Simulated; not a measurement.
## As2Pt (Sperrylite): convergence and level of theory in optics

Settings are changed, step by step, from a base run on As2Pt (Sperrylite).

Main program and level: unnamed code; DFT, PBE, plane-wave PAW, default files, scalar-relativistic, independent-particle optical response without local fields.

**1. Set-up**

Symmetry: Pa-3, No. 205, cubic system. The conventional cell has a = 5.966 Å, b = 5.966 Å, c = 5.966 Å, α = 90.00°, β = 90.00°, γ = 90.00°. Pt has 6 As at 2.49 Å nearest. Nearest to As lie 1 As at 2.42 Å and 3 Pt at 2.49 Å. Farther neighbours are not listed.

Structure file:

```cif
data_structure
_symmetry_space_group_name_H-M 'P 1'
_symmetry_Int_Tables_number 1
_cell_length_a 5.9665
_cell_length_b 5.9665
_cell_length_c 5.9665
_cell_angle_alpha 90.000
_cell_angle_beta 90.000
_cell_angle_gamma 90.000
_cell_volume 212.40
loop_
_atom_site_label
_atom_site_type_symbol
_atom_site_fract_x
_atom_site_fract_y
_atom_site_fract_z
_atom_site_occupancy
Pt1 Pt 0.00000 0.50000 0.50000 1
Pt2 Pt 0.50000 0.50000 0.00000 1
Pt3 Pt 0.50000 0.00000 0.50000 1
Pt4 Pt 0.00000 0.00000 0.00000 1
As5 As 0.38300 0.11700 0.88300 1
As6 As 0.11700 0.88300 0.38300 1
As7 As 0.88300 0.38300 0.11700 1
As8 As 0.61700 0.61700 0.61700 1
As9 As 0.61700 0.88300 0.11700 1
As10 As 0.88300 0.11700 0.61700 1
As11 As 0.11700 0.61700 0.88300 1
As12 As 0.38300 0.38300 0.38300 1
```

**2. Spectrum**

The spectrum is a sum over vertical transitions between filled and empty bands at the fixed density, so many empty bands are needed.

The input, input.yaml:

```yaml
crystal:
  lattice:
    - [5.9665, 0.0, 0.0]
    - [0.0, 5.9665, 0.0]
    - [0.0, 0.0, 5.9665]
  atoms:
    - { symbol: Pt, position: [0.0, 0.5, 0.5] }
    - { symbol: Pt, position: [0.5, 0.5, 0.0] }
    - { symbol: Pt, position: [0.5, 0.0, 0.5] }
    - { symbol: Pt, position: [0.0, 0.0, 0.0] }
    - { symbol: As, position: [0.383, 0.117, 0.883] }
    - { symbol: As, position: [0.117, 0.883, 0.383] }
    - { symbol: As, position: [0.883, 0.383, 0.117] }
    - { symbol: As, position: [0.617, 0.617, 0.617] }
    - { symbol: As, position: [0.617, 0.883, 0.117] }
    - { symbol: As, position: [0.883, 0.117, 0.617] }
    - { symbol: As, position: [0.117, 0.617, 0.883] }
    - { symbol: As, position: [0.383, 0.383, 0.383] }
kpoints:
  mp_grid: { grid: [4, 4, 4] }
scf:
  occupations: { method: fixed }
hamiltonian:
  xc: pbe
  pseudopotentials: { kind: paw }
output:
  optics:
    e_range: [0, 12]
    de: 0.05
    sigma: 0.1
    nscf_kmesh: { grid: [4, 4, 4] }
    bands: { spectra_wanted_up_to: 12 }
```

Run with:

```
$ dft run input.yaml --threads 8 --pin off --max-ram 16384MiB --backend cpu --events-out ev --progress --plain --runs-dir out
```

Numbers of over 12 decimals in the logs are rounded to 6 here.

The log of the run:

```text
[...]
Crystal: 12 atoms, lattice volume = 212.402 Å³
Basis set: ecut = 420 eV, 4139 PW (Γ)
Bands: 116, of which v1, the nominal top of the filled ones, is band 96 counted from 1 (95 counted from 0)
[...]
Space group: Pa-3 (ITA 205), of the structure as read, at distance tolerance 6.0e-5 Å
k-points: 11 of 64
[...]
preconditioner: auto → Resta (q_TF=auto, 2.683 Å⁻¹)  ε∞=6.4  [insulator: Δε(μ)=0.569 eV  Ē_g=9.846 eV  n_scr=80 (ndim 8)  ℏωp=22.8 eV  f_vac=0.000  ε∞_Penn≈6.4]
[...]
SCF 1 converged in 10 iterations: F = -88947.172863 eV  dr2 = 1.22e-12
[...]
SCF converged after 10 iterations
Free energy (F): -88947.172863 eV
[...]
Fermi energy:    15.119120 eV
[...]
(head of the table of spectra)
# eps_inf(xx yy zz) = 26.116909 26.116909 26.116909
# eps_inf_bands = all
# eps_inf_summed_bands(xx yy zz) = 25.939198 25.939198 25.939198
# eps_inf_completed(xx yy zz) = 26.116909 26.116909 26.116909
# k_sum = mesh_cells
# eps2_relative_error = 0.0015
# eps_inf_relative_error = 0.0038
# f_sum_n_eff(xx yy zz) = 81.020391 81.020391 81.020391 of n_electrons = 192.000000
# f_sum_n_eff_momentum_only(xx yy zz) = 65.801615 65.801615 65.801615
# n_bands = 162
# n_bands_set_by = photon_energy
# valid_up_to_ev = 20.143918
# evaluated_top_ev = 121.600000
# all_electron_strengths = true
# band_completion = completed
# lanczos_steps = 7
# wanted_up_to_ev = 12.000000
# change_inside_cells = 0.0005 (estimated)
```

Run time: 85 s. Hardware: 8 threads of Arm Neoverse V1, shared host; peak memory 3.1 GiB; 10 min of CPU time.

Read-outs, printed or worked out from the files:

```
electronic dielectric constant ε∞, mean over x, y and z (by symmetry where fewer were run)                                                          : 26.12
absorption onset, first axis (α over 10⁴ cm⁻¹, or the direct gap if that lies higher)                                                               : 1.047 eV
main peak of Im epsilon, first axis                                                                                                                 : 3.097 eV
photocurrent from vertical transitions in a film 500 nm thick on a perfect mirror (two passes), AM1.5G, no front reflection, all carriers collected : 45.75 mA/cm²
least direct gap on the mesh                                                                                                                        : 1.047 eV
bands summed                                                                                                                                        : 162
spectra valid up to                                                                                                                                 : 20.14 eV
program's estimate of the k-sum error in Im epsilon                                                                                                 : 0.15 %
electrons in the f-sum                                                                                                                              : 81.02
```

Im ε, any direction against photon energy; read off at these points:

| photon energy (eV) | Im ε, any direction |
| --- | --- |
| 0.50 | 0 |
| 1.00 | 1.92 |
| 1.50 | 15.1 |
| 2.00 | 25.6 |
| 2.50 | 27.6 |
| 3.00 | 29.6 |
| 3.10 | 30.6 |
| 3.50 | 23.6 |
| 4.00 | 13.5 |
| 4.50 | 13.4 |
| 5.00 | 12.4 |
| 5.50 | 7.84 |
| 6.00 | 9.38 |
| 6.50 | 7.61 |
| 7.00 | 7.31 |
| 7.50 | 5.93 |
| 8.00 | 5.43 |
| 8.50 | 4.05 |
| 9.00 | 4.13 |
| 9.50 | 3.37 |
| 10.00 | 3.01 |
| 10.50 | 2.41 |
| 11.00 | 2.41 |
| 11.50 | 2.52 |
| 12.00 | 2.51 |

The Im ε, any direction has its highest peak at 3.1 eV. 

**3. Functional LDA**

The cell stays as it is, so only the potential changes with the functional.

This step: DFT, LDA, plane-wave PAW, default files, scalar-relativistic, independent-particle optical response without local fields.

Edit input.yaml of step 2 so:

```diff
@@ -23,3 +23,3 @@
 hamiltonian:
-  xc: pbe
+  xc: lda
   pseudopotentials: { kind: paw }
```

The log of the run:

```text
[...]
Crystal: 12 atoms, lattice volume = 212.402 Å³
Basis set: ecut = 420 eV, 4139 PW (Γ)
Bands: 116, of which v1, the nominal top of the filled ones, is band 96 counted from 1 (95 counted from 0)
[...]
k-points: 11 of 64
[...]
SCF 1 converged in 9 iterations: F = -87176.127839 eV  dr2 = 5.38e-12
[...]
SCF converged after 9 iterations
Free energy (F): -87176.127839 eV
[...]
Fermi energy:    14.774146 eV
[...]
(head of the table of spectra)
# eps_inf(xx yy zz) = 27.221073 27.221073 27.221073
# eps_inf_bands = all
# eps_inf_summed_bands(xx yy zz) = 27.042170 27.042170 27.042170
# eps_inf_completed(xx yy zz) = 27.221073 27.221073 27.221073
# k_sum = mesh_cells
# eps2_relative_error = 0.0016
# eps_inf_relative_error = 0.0038
# f_sum_n_eff(xx yy zz) = 80.961699 80.961699 80.961699 of n_electrons = 192.000000
# f_sum_n_eff_momentum_only(xx yy zz) = 65.824831 65.824831 65.824831
# n_bands = 162
# n_bands_set_by = photon_energy
# valid_up_to_ev = 20.142558
# evaluated_top_ev = 121.700000
# all_electron_strengths = true
# band_completion = completed
# lanczos_steps = 7
# wanted_up_to_ev = 12.000000
# change_inside_cells = 0.0005 (estimated)
```

Run time: 86 s. Hardware: 8 threads; peak memory 3.1 GiB.

Numbers from this step:

| Item | Value |
| --- | --- |
| electronic dielectric constant ε∞, mean over x, y and z (by symmetry where fewer were run) | 27.22 |
| absorption onset, first axis (α over 10⁴ cm⁻¹, or the direct gap if that lies higher) | 0.9895 eV |
| main peak of Im epsilon, first axis | 3.039 eV |
| photocurrent from vertical transitions in a film 500 nm thick on a perfect mirror (two passes), AM1.5G, no front reflection, all carriers collected | 48.78 mA/cm² |
| least direct gap on the mesh | 0.9895 eV |
| program's estimate of the k-sum error in Im epsilon | 0.16 % |
| electrons in the f-sum | 80.96 |

The runs together. The Im ε by photon energy; read off at these points:

| photon energy (eV) | base run | functional LDA |
| --- | --- | --- |
| 0.50 | 0 | 0 |
| 1.00 | 1.92 | 4.65 |
| 1.50 | 15.1 | 16.7 |
| 2.00 | 25.6 | 26.4 |
| 2.50 | 27.6 | 27.7 |
| 3.00 | 29.6 | 31.2 |
| 3.10 | 30.6 | 30.9 |
| 3.50 | 23.6 | 23.5 |
| 4.00 | 13.5 | 13.3 |
| 4.50 | 13.4 | 14.1 |
| 5.00 | 12.4 | 12.0 |
| 5.50 | 7.84 | 8.07 |
| 6.00 | 9.38 | 9.32 |
| 6.50 | 7.61 | 7.60 |
| 7.00 | 7.31 | 7.08 |
| 7.50 | 5.93 | 5.95 |
| 8.00 | 5.43 | 5.29 |
| 8.50 | 4.05 | 4.00 |
| 9.00 | 4.13 | 4.01 |
| 9.50 | 3.37 | 3.39 |
| 10.00 | 3.01 | 2.93 |
| 10.50 | 2.41 | 2.37 |
| 11.00 | 2.41 | 2.41 |
| 11.50 | 2.52 | 2.54 |
| 12.00 | 2.51 | 2.52 |

ε∞ goes from 26.1 to 27.2, the least direct gap goes from 1.05 to 0.989 eV, the onset goes from 1.05 to 0.989 eV and the main peak goes from 3.10 to 3.04 eV, at about the same cost.

**4. Functional PBEsol**

Another local or semilocal functional on the same cell shows how much of the result is the choice of functional.

This step: DFT, PBEsol, plane-wave PAW, default files, scalar-relativistic, independent-particle optical response without local fields.

Edit input.yaml of step 3 so:

```diff
@@ -23,3 +23,3 @@
 hamiltonian:
-  xc: lda
+  xc: pbesol
   pseudopotentials: { kind: paw }
```

The log of the run:

```text
[...]
Crystal: 12 atoms, lattice volume = 212.402 Å³
Basis set: ecut = 420 eV, 4139 PW (Γ)
Bands: 116, of which v1, the nominal top of the filled ones, is band 96 counted from 1 (95 counted from 0)
[...]
k-points: 11 of 64
[...]
SCF 1 converged in 10 iterations: F = -88046.083858 eV  dr2 = 3.00e-13
[...]
SCF converged after 10 iterations
Free energy (F): -88046.083858 eV
[...]
Fermi energy:    14.964255 eV
[...]
(head of the table of spectra)
# eps_inf(xx yy zz) = 26.488670 26.488670 26.488670
# eps_inf_bands = all
# eps_inf_summed_bands(xx yy zz) = 26.310619 26.310619 26.310619
# eps_inf_completed(xx yy zz) = 26.488670 26.488670 26.488670
# k_sum = mesh_cells
# eps2_relative_error = 0.0016
# eps_inf_relative_error = 0.0038
# f_sum_n_eff(xx yy zz) = 81.055104 81.055104 81.055104 of n_electrons = 192.000000
# f_sum_n_eff_momentum_only(xx yy zz) = 65.851671 65.851671 65.851671
# n_bands = 162
# n_bands_set_by = photon_energy
# valid_up_to_ev = 20.094836
# evaluated_top_ev = 121.600000
# all_electron_strengths = true
# band_completion = completed
# lanczos_steps = 7
# wanted_up_to_ev = 12.000000
# change_inside_cells = 0.0005 (estimated)
```

It took 86 s on 8 threads; peak memory 3.1 GiB; 10 min of CPU time.

Read-outs, printed or worked out from the files:

```
electronic dielectric constant ε∞, mean over x, y and z (by symmetry where fewer were run)                                                          : 26.49
absorption onset, first axis (α over 10⁴ cm⁻¹, or the direct gap if that lies higher)                                                               : 1.026 eV
main peak of Im epsilon, first axis                                                                                                                 : 3.082 eV
photocurrent from vertical transitions in a film 500 nm thick on a perfect mirror (two passes), AM1.5G, no front reflection, all carriers collected : 46.80 mA/cm²
least direct gap on the mesh                                                                                                                        : 1.026 eV
spectra valid up to                                                                                                                                 : 20.09 eV
electrons in the f-sum                                                                                                                              : 81.06
```

The runs together. Table of Im ε by photon energy; read off at these points:

| photon energy (eV) | base run | functional PBEsol |
| --- | --- | --- |
| 0.750 | 1.7e-4 | 4.6e-4 |
| 1.000 | 1.92 | 2.59 |
| 1.250 | 17.1 | 17.5 |
| 1.500 | 15.1 | 15.3 |
| 1.750 | 27.0 | 27.6 |
| 2.000 | 25.6 | 25.9 |
| 2.250 | 28.5 | 29.3 |
| 2.500 | 27.6 | 27.6 |
| 2.750 | 29.9 | 30.2 |
| 3.000 | 29.6 | 30.3 |
| 3.100 | 30.6 | 31.1 |
| 3.250 | 28.9 | 29.0 |
| 3.500 | 23.6 | 23.7 |
| 3.750 | 20.2 | 19.9 |
| 4.000 | 13.5 | 13.5 |
| 4.250 | 12.8 | 12.9 |
| 4.500 | 13.4 | 13.9 |
| 4.750 | 14.3 | 14.4 |
| 5.000 | 12.4 | 12.2 |
| 5.250 | 9.17 | 9.14 |
| 5.500 | 7.84 | 8.13 |
| 5.750 | 9.38 | 9.50 |
| 6.000 | 9.38 | 9.41 |
| 6.250 | 8.24 | 8.17 |
| 6.500 | 7.61 | 7.64 |
| 6.750 | 7.84 | 7.9 |
| 7.000 | 7.31 | 7.28 |
| 7.250 | 6.40 | 6.34 |
| 7.500 | 5.93 | 6.03 |
| 7.750 | 6.08 | 6.07 |
| 8.000 | 5.43 | 5.33 |
| 8.250 | 4.82 | 4.74 |
| 8.500 | 4.05 | 4.02 |
| 8.750 | 4.00 | 4.12 |
| 9.000 | 4.13 | 4.12 |
| 9.250 | 3.53 | 3.46 |
| 9.500 | 3.37 | 3.40 |
| 9.750 | 3.40 | 3.32 |
| 10.000 | 3.01 | 3.00 |
| 10.250 | 2.73 | 2.69 |
| 10.500 | 2.41 | 2.43 |
| 10.750 | 2.43 | 2.44 |
| 11.000 | 2.41 | 2.43 |
| 11.250 | 2.45 | 2.46 |
| 11.500 | 2.52 | 2.53 |
| 11.750 | 2.42 | 2.41 |
| 12.000 | 2.51 | 2.51 |

ε∞ goes from 26.1 to 26.5, the least direct gap goes from 1.05 to 1.03 eV, the onset goes from 1.05 to 1.03 eV and the main peak goes from 3.10 to 3.08 eV, at about the same cost.

**5. Spin-orbit coupling**

Spin-orbit coupling splits p, d and f bands, most on heavy atoms, and doubles the states to solve for.

This step: DFT, PBE, plane-wave PAW, default files, with spin-orbit coupling, independent-particle optical response without local fields.

Edit input.yaml of step 4 so:

```diff
@@ -23,4 +23,7 @@
 hamiltonian:
-  xc: pbesol
-  pseudopotentials: { kind: paw }
+  xc: pbe
+  pseudopotentials: { kind: paw_fr }
+magnetization:
+  noncollinear: true
+  spin_orbit: true
 output:
```

The log of the run:

```text
[...]
Crystal: 12 atoms, lattice volume = 212.402 Å³
Basis set: ecut = 420 eV, 4139 PW (Γ)
Bands: 232, of which v1, the nominal top of the filled ones, is band 192 counted from 1 (191 counted from 0)
[...]
k-points: 11 of 64
[...]
SCF 1 converged in 12 iterations: F = -89086.620192 eV  dr2 = 6.91e-13
[...]
SCF converged after 12 iterations
Magnetization: |M| = 0.0000 μB,  M = (+0.0000, +0.0000, +0.0000) μB
[...]
Free energy (F): -89086.620192 eV
[...]
Fermi energy:    15.140489 eV
[...]
(head of the table of spectra)
# eps_inf(xx yy zz) = 25.384711 25.384711 25.384711
# eps_inf_bands = all
# eps_inf_summed_bands(xx yy zz) = 25.205017 25.205017 25.205017
# eps_inf_completed(xx yy zz) = 25.384711 25.384711 25.384711
# k_sum = mesh_cells
# eps2_relative_error = 0.0014
# eps_inf_relative_error = 0.0038
# f_sum_n_eff(xx yy zz) = 80.734009 80.734009 80.734009 of n_electrons = 192.000000
# f_sum_n_eff_momentum_only(xx yy zz) = 65.800053 65.800053 65.800053
# n_bands = 322
# n_bands_set_by = photon_energy
# valid_up_to_ev = 19.957956
# evaluated_top_ev = 121.400000
# all_electron_strengths = true
# band_completion = completed
# lanczos_steps = 7
# wanted_up_to_ev = 12.000000
# change_inside_cells = 0.0004 (estimated)
```

It took 20 min on 8 threads; peak memory 7.3 GiB; 2.4 h of CPU time.

Numbers from this step:

* electronic dielectric constant ε∞, mean over x, y and z (by symmetry where fewer were run): 25.38
* absorption onset, first axis (α over 10⁴ cm⁻¹, or the direct gap if that lies higher): 0.9820 eV
* main peak of Im epsilon, first axis: 2.777 eV
* photocurrent from vertical transitions in a film 500 nm thick on a perfect mirror (two passes), AM1.5G, no front reflection, all carriers collected: 48.52 mA/cm²
* least direct gap on the mesh: 0.9820 eV
* bands summed: 322
* spectra valid up to: 19.96 eV
* program's estimate of the k-sum error in Im epsilon: 0.14 %
* electrons in the f-sum: 80.73

The runs together. Table of Im ε by photon energy; read off at these points:

| photon energy (eV) | base run | spin-orbit coupling |
| --- | --- | --- |
| 0.50 | 0 | 0 |
| 1.00 | 1.92 | 1.56 |
| 1.50 | 15.1 | 14.9 |
| 2.00 | 25.6 | 24.4 |
| 2.50 | 27.6 | 27.7 |
| 2.80 | 29.9 | 30.0 |
| 3.00 | 29.6 | 29.1 |
| 3.10 | 30.6 | 28.2 |
| 3.50 | 23.6 | 22.8 |
| 4.00 | 13.5 | 15.5 |
| 4.50 | 13.4 | 14.3 |
| 5.00 | 12.4 | 12.3 |
| 5.50 | 7.84 | 8.40 |
| 6.00 | 9.38 | 9.52 |
| 6.50 | 7.61 | 7.89 |
| 7.00 | 7.31 | 7.00 |
| 7.50 | 5.93 | 5.75 |
| 8.00 | 5.43 | 5.29 |
| 8.50 | 4.05 | 4.21 |
| 9.00 | 4.13 | 4.23 |
| 9.50 | 3.37 | 3.27 |
| 10.00 | 3.01 | 3.12 |
| 10.50 | 2.41 | 2.63 |
| 11.00 | 2.41 | 2.54 |
| 11.50 | 2.52 | 2.52 |
| 12.00 | 2.51 | 2.35 |

ε∞ goes from 26.1 to 25.4, the least direct gap goes from 1.05 to 0.982 eV, the onset goes from 1.05 to 0.982 eV and the main peak goes from 3.10 to 2.78 eV, at 14 times the base run's time.

[end of part 1 of 2]

[Logs are printed without paths, hosts, clocks, repeated set-up lines and the standing remarks that a program may print on its own settings, such as how far it seeks lower states.]

[Hosts, paths, dates, database ids (printed as entryN), source tags and the programs' standing remarks are cut or masked in the printed files.]
